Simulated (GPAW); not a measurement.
# Energy-loss spectra of Tl at finite momentum

What would EELS show for Tl at finite q?

Calculated with GPAW 26.7.0; DFT, PBE, plane-wave PAW (GPAW data sets), scalar-relativistic, RPA, finite momentum transfer.

## (1) Starting point

It takes space group P6_3/mmc (No. 194, hexagonal). The conventional cell has a = 3.456 Å, b = 3.456 Å, c = 5.525 Å, α = 90.00°, β = 90.00°, γ = 120.00°. Tl has 12 Tl at 3.41 to 3.46 Å nearest.

As a file:

```cif
data_structure
_symmetry_space_group_name_H-M 'P6_3/mmc'
_symmetry_Int_Tables_number 194
_cell_length_a 3.4560
_cell_length_b 3.4560
_cell_length_c 5.5250
_cell_angle_alpha 90.000
_cell_angle_beta 90.000
_cell_angle_gamma 120.000
_cell_volume 57.15
loop_
_atom_site_label
_atom_site_type_symbol
_atom_site_symmetry_multiplicity
_atom_site_Wyckoff_symbol
_atom_site_fract_x
_atom_site_fract_y
_atom_site_fract_z
_atom_site_occupancy
Tl1 Tl 2 c 0.66667 0.33333 0.75000 1
```

## (2) Bands for the response

At the fixed density, many empty bands are solved on the mesh of the response, since the spectrum sums over them.

This step: DFT, PBE, plane-wave PAW (GPAW data sets), scalar-relativistic, bands at fixed density (GPAW 26.7.0).

File nscf.py:

```python
from ase.dft.bandgap import bandgap
from gpaw import GPAW, FermiDirac

calc = GPAW('gs.gpw').fixed_density(kpts={'size': (15, 15, 8), 'gamma': True}, nbands=62, convergence={'bands': 56},
                                    occupations=FermiDirac(0.05), txt='nscf.txt')
print('gap (eV)', bandgap(calc, output=None)[0])
print('direct gap (eV)', bandgap(calc, direct=True, output=None)[0])
print('top band over the Fermi level (eV)', min(calc.get_eigenvalues(kpt=k)[55] for k in range(len(calc.get_ibz_k_points()))) - calc.get_fermi_level())
calc.write('full.gpw', mode='all')
```

Run with:

```console
$ OMP_NUM_THREADS=1 python nscf.py
```

Numbers of over 12 decimals in the logs are rounded to 6 here.

What it wrote:

```text
Diagonalizing LCAO Hamiltonian
Converting LCAO to pw mode
convergence criteria:
- Maximum integral of absolute [eigenst]ate change: 4e-08 eV^2 / valence electron
maximum number of iterations: 150

SCF iterations
|iter     |      energy | eigst |  dens |
|iter:   1||             | +3.76 |       |
|iter:   2||             | +2.50 |       |
|iter:   3||             | +1.38 |       |
[...]
|iter:  14||             | -6.80 |       |
|iter:  15||             | -7.21 |       |
|iter:  16||             | -7.57c|       |
SCF steps: 16
  __  _  _
 | _ |_)|_||  |
 |__||  | ||/\| - 26.7.0

Versions:
  Python: 3.12.14
  ASE:    3.29.0
  Numpy:  2.5.5
  Scipy:  1.18.1
  Libxc:  7.0.0

Input parameters:
  mode=PW(ecut=500.0),
  convergence={'bands': 56},
  gpts=array([18, 18, 30]),
  kpts=MonkhorstPack(size=(15, 15, 8), gamma=True),
  maxiter=150,
  nbands=62,
  occupations=Occupations(name='fermi-dirac', width=0.05, fixmagmom=False),
  parallel={},
  xc=XC(name='PBE')

--- standard output ---
gap (eV) 0.0
direct gap (eV) 0.0
top band over the Fermi level (eV) 38.999229
```

It took 8.3 min on 1 thread of Arm Neoverse V1, shared host; peak memory 0.47 GiB.

## (3) Loss at finite momentum

The inverse dielectric function at finite momentum is what electrons and inelastic X-rays measure.

This step: DFT, PBE, plane-wave PAW (GPAW data sets), scalar-relativistic, RPA, finite momentum transfer (GPAW 26.7.0).

File eels.py:

```python
import numpy as np
from gpaw.response.df import DielectricFunction

df = DielectricFunction('full.gpw', frequencies={'type': 'nonlinear', 'domega0': 0.03, 'omega2': 8},
                        ecut=50,
                        eta=0.15,
                        nbands=56,
                        txt='df.txt')
for i, q_c in enumerate([[0.0666666667, 0.0000000000, 0.0000000000], [0.1333333333, 0.0000000000, 0.0000000000], [0.2000000000, 0.0000000000, 0.0000000000], [0.2666666667, 0.0000000000, 0.0000000000], [0.3333333333, 0.0000000000, 0.0000000000], [0.4000000000, 0.0000000000, 0.0000000000]]):
    df.get_eels_spectrum(xc='RPA', q_c=np.array(q_c), filename=f'eels_{i}.csv')
```

Run with:

```console
$ OMP_NUM_THREADS=1 python eels.py
```

What it wrote:

```text
Using integrator: PointIntegrator
NonLinearFrequencyDescriptor(from 0.000 to 57.539 eV, 483 points)
Nonperiodic BCs:  [False False False]
Using integrator: PointIntegrator
NonLinearFrequencyDescriptor(from 0.000 to 57.539 eV, 483 points)
Nonperiodic BCs:  [False False False]
Using integrator: PointIntegrator

Calculating chi0 body with:
    Ground state adapter containing:
    Number of spins: 1
    Number of kpoints: 1800
    Number of irreducible kpoints: 192
    Number of completely occupied states: 12
    Number of partially occupied states: 16

    Linear response parametrization:
    q_c: [0.0666666667, 0.0, 0.0]
    Number of frequency points: 483
    Planewave cutoff: 50.0
    Number of bands: 56
    Number of planewaves: 39
    Broadening (eta): 0.15

Integrating chi0 body.

Symmetries of q_c:
    Direct symmetries (Uq -> q): 2
    Indirect symmetries (TUq -> q): 0
In total 2 allowed symmetries.

960 groups of equivalent kpoints. 46.666667% reduction.

Integral kind: spectral function
```

It took 14 min on 1 thread; peak memory 0.26 GiB.

Read-outs, printed or worked out from the files:

```
centre of weight of the strongest loss peak in the window : 10.22 eV
```

The loss function −Im 1/ε(q,E) has structure finer than the step of the table below, so its rows give means over 2 eV, whole bins alone (the curve runs from 0 to 36 eV). Peaks (eV: height): q = 0.14 Å⁻¹ 10.2: 3.53; q = 0.28 Å⁻¹ 10.4: 3.00; q = 0.42 Å⁻¹ 10.7: 2.73; q = 0.56 Å⁻¹ 11.1: 1.79; q = 0.70 Å⁻¹ 13.7: 1.10, 19.0: 0.840.

The momentum lies along (0.87, 0.50, 0.00); sum at mesh points, not converged in k. Table of loss function −Im 1/ε(q,E) by energy loss; means over each step:

```tsv
energy loss (eV)	q = 0.14 Å⁻¹	q = 0.28 Å⁻¹	q = 0.42 Å⁻¹	q = 0.56 Å⁻¹	q = 0.70 Å⁻¹	q = 0.84 Å⁻¹
2	0.0231	0.0330	0.0472	0.0502	0.0519	0.0541
4	0.0784	0.0836	0.0902	0.100	0.106	0.103
6	0.158	0.144	0.137	0.157	0.148	0.134
8	0.419	0.357	0.297	0.243	0.247	0.240
10	2.02	1.78	1.35	0.751	0.419	0.327
12	0.828	0.921	1.05	1.20	0.995	0.668
14	0.791	0.830	0.897	0.979	1.01	0.814
16	0.656	0.674	0.709	0.765	0.857	0.975
18	0.641	0.645	0.655	0.680	0.721	0.788
20	0.545	0.550	0.569	0.598	0.645	0.718
22	0.532	0.536	0.536	0.539	0.546	0.560
24	0.374	0.376	0.378	0.379	0.380	0.387
26	0.334	0.338	0.343	0.348	0.352	0.352
28	0.391	0.390	0.387	0.382	0.376	0.372
30	0.400	0.396	0.390	0.384	0.377	0.370
32	0.454	0.447	0.435	0.420	0.404	0.395
34	0.394	0.390	0.385	0.378	0.371	0.367
```

## (4) Results

```
centre of weight of the strongest loss peak in the window (loss at finite momentum, q = 0.14 per Å) : 10.2 eV
```

At q = 0.14 Å⁻¹ the loss function has distinct maxima near 10.2 eV, 13.5 eV and 18.9 eV. Heights and fine structure depend on the k-mesh and the broadening typed. Spin-orbit coupling is left out although heavy atoms are present. The window ends at 36 eV, and stronger loss can lie above it. 

[Machine, clock and banner lines and Python warnings are left out of the logs.]

[Logs are printed without paths, hosts, clocks, repeated set-up lines and the standing remarks that a program may print on its own settings, such as how far it seeks lower states.]

[Hosts, paths, dates, database ids (printed as entryN), source tags and the programs' standing remarks are cut or masked in the printed files.]
